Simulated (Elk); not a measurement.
# Magnetic state of CeCl3 from several starts

Aim: find out whether CeCl3 carries moments, and which collinear order costs least.

Calculated with Elk 11.2.3 (patched build); PBE; all-electron APW+lo, Dirac cores, scalar-relativistic bands.

## 1. The structure

It takes space group P6_3/m (No. 176, hexagonal). The conventional cell has a = 7.505 Å, b = 7.505 Å, c = 4.298 Å, α = 90.00°, β = 90.00°, γ = 120.00°. Ce has 9 Cl at 2.92 to 2.96 Å nearest. Nearest to Cl lie 3 Ce at 2.92 to 2.96 Å. Farther neighbours and most contacts between anions are not listed.

The cell comes from a database of computed structures and need not be the stable phase.

## 2. Start 1: ferro ++

Parallel moments need no larger cell; this start tests for a ferromagnetic state only.

Moments are seeded by fields in the spheres (the last three columns under atoms), set against the wanted direction and reduced each loop.

Contents of elk.in:

```
tasks
  0
  33
  73

xctype
  20

reducebf
  0.6

epsengy
  1e-05

maxscl
  100

rgkmax
  7.0

nempty
  8

swidth
  0.003

lmaxi
  3

spinpol
  .true.

sppath
  './'

avec
  14.18150759553 0.00000000000 0.00000000000
  -7.09075379776 12.28154584172 0.00000000000
  0.00000000000 0.00000000000 8.12207578377

atoms
  2
  'Ce.in'
  2
  0.6666666700 0.3333333300 0.7500000000   0.000000 0.000000 -0.100000
  0.3333333300 0.6666666700 0.2500000000   0.000000 0.000000 -0.100000
  'Cl.in'
  6
  0.9146204500 0.6112852300 0.2500000000   0.000000 0.000000 0.000000
  0.0853795500 0.3887147700 0.7500000000   0.000000 0.000000 0.000000
  0.6112852300 0.6966647800 0.7500000000   0.000000 0.000000 0.000000
  0.3887147700 0.3033352200 0.2500000000   0.000000 0.000000 0.000000
  0.3033352200 0.9146204500 0.7500000000   0.000000 0.000000 0.000000
  0.6966647800 0.0853795500 0.2500000000   0.000000 0.000000 0.000000

ngridk
  6 6 6

plot3d
  0 0 0
  1 0 0
  0 1 0
  0 0 1
  38 38 22
```

Command:

```bash
> OMP_NUM_THREADS=8 elk
```

Numbers of over 12 decimals in the logs are rounded to 6 here.

Log:

```text
Warning(init1): few empty states an atom for a second variation :    8.000000000
 they are its basis, with spin, DFT+U, afieldc (12 by default), in Hartree-Fock and RDMFT; 30 and more for pressures
Warning(gndstate): core states of species 1 leak from the muffin-tin :   0.1340720062E-03

--- INFO.OUT ---
┌─────────────────────────┐
│ Elk code version 11.2.3 │
└─────────────────────────┘

All units are atomic (Hartree, Bohr, etc.)

┌─────────────────────────────────────────────────┐
│ Ground-state run starting from atomic densities │
└─────────────────────────────────────────────────┘

Lattice vectors :
   14.18150760       0.000000000       0.000000000
  -7.090753798       12.28154584       0.000000000
   0.000000000       0.000000000       8.122075784

Reciprocal lattice vectors :
  0.4430548209      0.2557978201      -0.000000000
   0.000000000      0.5115956402       0.000000000
   0.000000000      -0.000000000      0.7735935338

Unit cell volume      :    1414.628726
Brillouin zone volume :   0.1753465124

Muffin-tin inner radius fraction :   0.1000000000E-01

Nuclei treated as point charges

Species : 1 (Ce)
 parameters loaded from : Ce.in
 name : cerium
 nuclear charge    :   -58.00000000
 electronic charge :    58.00000000
 atomic mass :    255415.8431
 muffin-tin radius :    2.800000000
 number of radial points in muffin-tin :   1393
 inner part over the whole radius :   0.9900370278E-02
 number on inner part of muffin-tin    :    996
 approximate nuclear radius :   0.9281611070E-04
 number of mesh points to nuclear radius :    506
 atomic positions (lattice), magnetic fields (Cartesian) :
  1 :   0.16666667  0.33333333  0.25000000    0.00000000  0.00000000 -0.10000000
  2 :  -0.16666667 -0.33333333 -0.25000000    0.00000000  0.00000000 -0.10000000

Species : 2 (Cl)
 parameters loaded from : Cl.in
 name : chlorine
 nuclear charge    :   -17.00000000
 electronic charge :    17.00000000
 atomic mass :    64626.86550
 muffin-tin radius :    2.200000000
 number of radial points in muffin-tin :    793
 inner part over the whole radius :   0.9992010025E-02
 number on inner part of muffin-tin    :    555
 approximate nuclear radius :   0.6305718926E-04
 number of mesh points to nuclear radius :    253
 atomic positions (lattice), magnetic fields (Cartesian) :
  1 :   0.41462045 -0.38871477 -0.25000000    0.00000000  0.00000000  0.00000000
  2 :  -0.41462045  0.38871477  0.25000000    0.00000000  0.00000000  0.00000000
  3 :   0.11128523 -0.30333522  0.25000000    0.00000000  0.00000000  0.00000000
  4 :  -0.11128523  0.30333522 -0.25000000    0.00000000  0.00000000  0.00000000
  5 :  -0.19666478 -0.08537955  0.25000000    0.00000000  0.00000000  0.00000000
  6 :   0.19666478  0.08537955 -0.25000000    0.00000000  0.00000000  0.00000000

Total number of atoms per unit cell :    8
Total muffin-tin volume :    451.5180738
 ratio of muffin-tin to unit cell volume :   0.3191777923

Spin treatment :
 spin-polarised
 global magnetic field (Cartesian) :    0.000000000       0.000000000       0.000000000
 collinear magnetisation in z-direction

Number of Bravais lattice symmetries :   24
Number of crystal symmetries         :   12
Crystal has inversion symmetry
Real symmetric eigensolver will be used

k-point grid :      6     6     6
k-point offset :    0.000000000       0.000000000       0.000000000
k-point set is reduced with full crystal symmetry group
Total number of k-points :       32

Muffin-tin radius times maximum |G+k| :    7.000000000
 using average radius
Maximum |G+k| for APW functions       :    2.978723404
Maximum (1/2)|G+k|²                   :    4.436396560
Maximum |G| for potential and density :    12.00000000
Constant for pseudocharge density :    8
 order of it for each species :   15  15
 order of it for pair densities of each species (exact exchange by exxq0 0: 15) :   14   8
Radial integration step length :    1

G-vector grid sizes :     56    56    32
Number of G-vectors :    41299

Maximum angular momentum used for
 APW functions            :    8
 outer part of muffin-tin :    6
 inner part of muffin-tin :    3

Total nuclear charge    :   -218.0000000
Total core charge       :    152.0000000
Total valence charge    :    66.00000000
Total excess charge     :    0.000000000
Total electronic charge :    218.0000000

Effective Wigner radius, rₛ :    1.157086402

Number of empty states         :     64
Total number of valence states :    196
Total number of core states    :    152

Third-order local-orbitals added for an l without core states : T
Total number of local-orbitals :     84

Exchange-correlation functional :     20     0     0
 Perdew-Burke-Ernzerhof, Phys. Rev. Lett. 77, 3865 (1996)
 gradient requirement :    1
 generalised gradient approximation (GGA)

Smearing type :    3
 Fermi-Dirac
Smearing width :   0.3000000000E-02
Effective electronic temperature (K) :    947.3250744

Mixing type :    3
 Broyden mixing, J. Phys. A: Math. Gen. 17, L317 (1984)

Kohn-Sham potential initialised from atomic data

┌──────────────────────────────┐
│ Self-consistent loop started │
└──────────────────────────────┘

┌─────────────────┐
│ Loop number : 1 │
└─────────────────┘

Energies :
 Fermi                       :     0.158763
 sum of occupied eigenvalues :     -12525.295936753
 electron kinetic            :      21770.924373957
 core electron kinetic       :      21546.097762165
 Coulomb                     :     -41683.887970233
 Coulomb potential           :     -33620.027402714
 nuclear-nuclear             :     -1665.0955606453
 electron-nuclear            :     -46446.842886535
 Hartree                     :      6428.0504769472
 Madelung                    :     -24873.874268876
 xc potential                :     -676.16345050448
 xc effective B-field        :    -0.93816567076832E-02
 external B-field            :      0.000000
 exchange                    :     -577.27105658438
 correlation                 :     -10.408395514873
 electron entropic           :    -0.45399884887394E-02
 total energy                :     -20500.647588364
 (external B-field energy excluded from total)

Density of states at Fermi energy :    152.9705427
 (states/Hartree/unit cell)

Estimated indirect band gap :   0.2255079300E-03
 from k-point 11 to k-point 19
Estimated direct band gap   :   0.1731432912E-02
 at k-point 11

Charges :
 core                        :    152.0000000
 valence                     :    66.00000000
 interstitial                :    13.64891982
 muffin-tins (core leakage)
  species : 1 (Ce)
   atom 1                    :    54.54506955     (  0.1800603192E-03)
   atom 2                    :    54.54506955     (  0.1800603192E-03)
  species : 2 (Cl)
[...]
correlation                 :     -10.409125310101
 electron entropic           :    -0.46947251874938E-02
 total energy                :     -20503.638844667
 (external B-field energy excluded from total)

Density of states at Fermi energy :    158.1466673
 (states/Hartree/unit cell)

Estimated indirect band gap :   0.1445923138E-03
 from k-point 11 to k-point 13
Estimated direct band gap   :   0.1250298634E-02
 at k-point 13

Charges :
 core                        :    152.0000000
 valence                     :    66.00000000
 interstitial                :    13.63511314
 muffin-tins (core leakage)
  species : 1 (Ce)
   atom 1                    :    54.57052688     (  0.1780418236E-03)
   atom 2                    :    54.57052688     (  0.1780418236E-03)
  species : 2 (Cl)
   atom 1                    :    15.87063885     (  0.1492421021E-04)
   atom 2                    :    15.87063885     (  0.1492421021E-04)
   atom 3                    :    15.87063885     (  0.1492421021E-04)
   atom 4                    :    15.87063885     (  0.1492421021E-04)
   atom 5                    :    15.87063885     (  0.1492421021E-04)
   atom 6                    :    15.87063885     (  0.1492421021E-04)
 total in muffin-tins        :    204.3648869
 total calculated charge     :    217.9998739
 total charge                :    218.0000000
 error                       :   0.1261393059E-03

Moments :
 interstitial                :   0.6116079575
 muffin-tins
  species : 1 (Ce)
   atom 1                    :   0.4172639574
   atom 2                    :   0.4172639574
  species : 2 (Cl)
   atom 1                    :   0.8419641358E-02
   atom 2                    :   0.8419641358E-02
   atom 3                    :   0.8419641358E-02
   atom 4                    :   0.8419641358E-02
   atom 5                    :   0.8419641358E-02
   atom 6                    :   0.8419641358E-02
 total in muffin-tins        :   0.8850457629
 total moment                :    1.496653720

RMS change in Kohn-Sham potential (target) :    2.613444174     (  0.1000000000E-05)
Absolute change in total energy (target)   :    2.991256303     (  0.1000000000E-04)

[... loops 3 to 26 left out ...]

┌──────────────────┐
│ Loop number : 27 │
└──────────────────┘

Energies :
 Fermi                       :     0.165560
 sum of occupied eigenvalues :     -12521.156625254
 electron kinetic            :      21805.866992972
 core electron kinetic       :      21551.229913187
 Coulomb                     :     -41716.297027628
 Coulomb potential           :     -33558.638467470
 nuclear-nuclear             :     -1665.0955606453
 electron-nuclear            :     -46572.942841610
 Hartree                     :      6521.7413746268
 Madelung                    :     -24936.977793893
 xc potential                :     -768.35256629614
 xc effective B-field        :    -0.32584440709573E-01
 external B-field            :      0.000000
 exchange                    :     -579.52653723988
 correlation                 :     -10.435996372518
 electron entropic           :    -0.11950032240185E-01
 total energy                :     -20500.404518301
 (external B-field energy excluded from total)

Density of states at Fermi energy :    413.2799333
 (states/Hartree/unit cell)

Estimated indirect band gap :   0.2283187256E-03
 from k-point 23 to k-point 9
Estimated direct band gap   :   0.1615599596E-02
 at k-point 24

Charges :
 core                        :    152.0000000
 valence                     :    66.00000000
 interstitial                :    12.85722401
 muffin-tins (core leakage)
  species : 1 (Ce)
   atom 1                    :    55.50057419     (  0.1340720003E-03)
   atom 2                    :    55.50057419     (  0.1340720003E-03)
  species : 2 (Cl)
   atom 1                    :    15.69027127     (  0.1514831528E-04)
   atom 2                    :    15.69027127     (  0.1514831528E-04)
   atom 3                    :    15.69027127     (  0.1514831528E-04)
   atom 4                    :    15.69027127     (  0.1514831528E-04)
   atom 5                    :    15.69027127     (  0.1514831528E-04)
   atom 6                    :    15.69027127     (  0.1514831528E-04)
 total in muffin-tins        :    205.1427760
 total calculated charge     :    218.0000085
 total charge                :    218.0000000
 error                       :   0.8541385057E-05

Moments :
 interstitial                :   0.6131750562E-01
 muffin-tins
  species : 1 (Ce)
   atom 1                    :   0.9978502756
   atom 2                    :   0.9978502756
  species : 2 (Cl)
   atom 1                    :  -0.9696876114E-02
   atom 2                    :  -0.9696876114E-02
   atom 3                    :  -0.9696876114E-02
   atom 4                    :  -0.9696876114E-02
   atom 5                    :  -0.9696876114E-02
   atom 6                    :  -0.9696876114E-02
 total in muffin-tins        :    1.937519294
 total moment                :    1.998836800

RMS change in Kohn-Sham potential (target) :   0.1130859010E-06 (  0.1000000000E-05)
Absolute change in total energy (target)   :   0.6092806871E-05 (  0.1000000000E-04)

Convergence targets achieved

┌──────────────────┐
│ Loop number : 28 │
└──────────────────┘

Energies :
 Fermi                       :     0.165560
 sum of occupied eigenvalues :     -12521.156621285
 electron kinetic            :      21805.866995270
 core electron kinetic       :      21551.229914888
 Coulomb                     :     -41716.297029126
 Coulomb potential           :     -33558.638465226
 nuclear-nuclear             :     -1665.0955606453
 electron-nuclear            :     -46572.942846626
 Hartree                     :      6521.7413781452
 Madelung                    :     -24936.977796513
 xc potential                :     -768.35256670148
 xc effective B-field        :    -0.32584620360435E-01
 external B-field            :      0.000000
 exchange                    :     -579.52653748874
 correlation                 :     -10.435996364011
 electron entropic           :    -0.11949947982593E-01
 total energy                :     -20500.404517657
 (external B-field energy excluded from total)

Density of states at Fermi energy :    413.2769258
 (states/Hartree/unit cell)

Estimated indirect band gap :   0.2283950825E-03
 from k-point 23 to k-point 9
Estimated direct band gap   :   0.1615594369E-02
 at k-point 24

Charges :
 core                        :    152.0000000
 valence                     :    66.00000000
 interstitial                :    12.85722390
 muffin-tins (core leakage)
  species : 1 (Ce)
   atom 1                    :    55.50057423     (  0.1340720062E-03)
   atom 2                    :    55.50057423     (  0.1340720062E-03)
  species : 2 (Cl)
   atom 1                    :    15.69027127     (  0.1514831435E-04)
   atom 2                    :    15.69027127     (  0.1514831435E-04)
   atom 3                    :    15.69027127     (  0.1514831435E-04)
   atom 4                    :    15.69027127     (  0.1514831435E-04)
   atom 5                    :    15.69027127     (  0.1514831435E-04)
   atom 6                    :    15.69027127     (  0.1514831435E-04)
 total in muffin-tins        :    205.1427761
 total calculated charge     :    218.0000085
 total charge                :    218.0000000
 error                       :   0.8540566114E-05

Moments :
 interstitial                :   0.6131629797E-01
 muffin-tins
  species : 1 (Ce)
   atom 1                    :   0.9978501741
   atom 2                    :   0.9978501741
  species : 2 (Cl)
   atom 1                    :  -0.9696633915E-02
   atom 2                    :  -0.9696633915E-02
   atom 3                    :  -0.9696633915E-02
   atom 4                    :  -0.9696633915E-02
   atom 5                    :  -0.9696633915E-02
   atom 6                    :  -0.9696633915E-02
 total in muffin-tins        :    1.937520545
 total moment                :    1.998836843

┌──────────────────────────────┐
│ Self-consistent loop stopped │
└──────────────────────────────┘

Warning : core states of species 1 leak from the muffin-tin :   0.1340720062E-03

Wrote STATE.OUT
```

The job ended after 5.5 min (8 threads of Arm Neoverse V1, shared host; peak memory 1.4 GiB).

Spin moment in the muffin-tin sphere by atom:

```tsv
atom	spin moment in the muffin-tin sphere (μB)
Ce1	0.998
Ce2	0.998
Cl3	-0.010
Cl4	-0.010
Cl5	-0.010
Cl6	-0.010
Cl7	-0.010
Cl8	-0.010
```

Numbers from this step:

* density of states at the Fermi level: 15.19 states/eV/cell
* moment between the spheres: 0.06132 μB
* magnetization: 1.999 μB
* final state: ferromagnetic

After 28 cycles the largest moment stands at 0.998 μB.

[end of part 1 of 2]

[Logs and program files are shortened in this print: banners, set-up blocks, solver, clock and traceback lines can be left out without a mark of their own.]

[Logs are printed without paths, hosts, clocks, repeated set-up lines and the standing remarks that a program may print on its own settings, such as how far it seeks lower states.]

[Hosts, paths, dates, database ids (printed as entryN), source tags and the programs' standing remarks are cut or masked in the printed files.]

[Where a cell is said to come from a database of computed structures, the database is the Materials Project.]
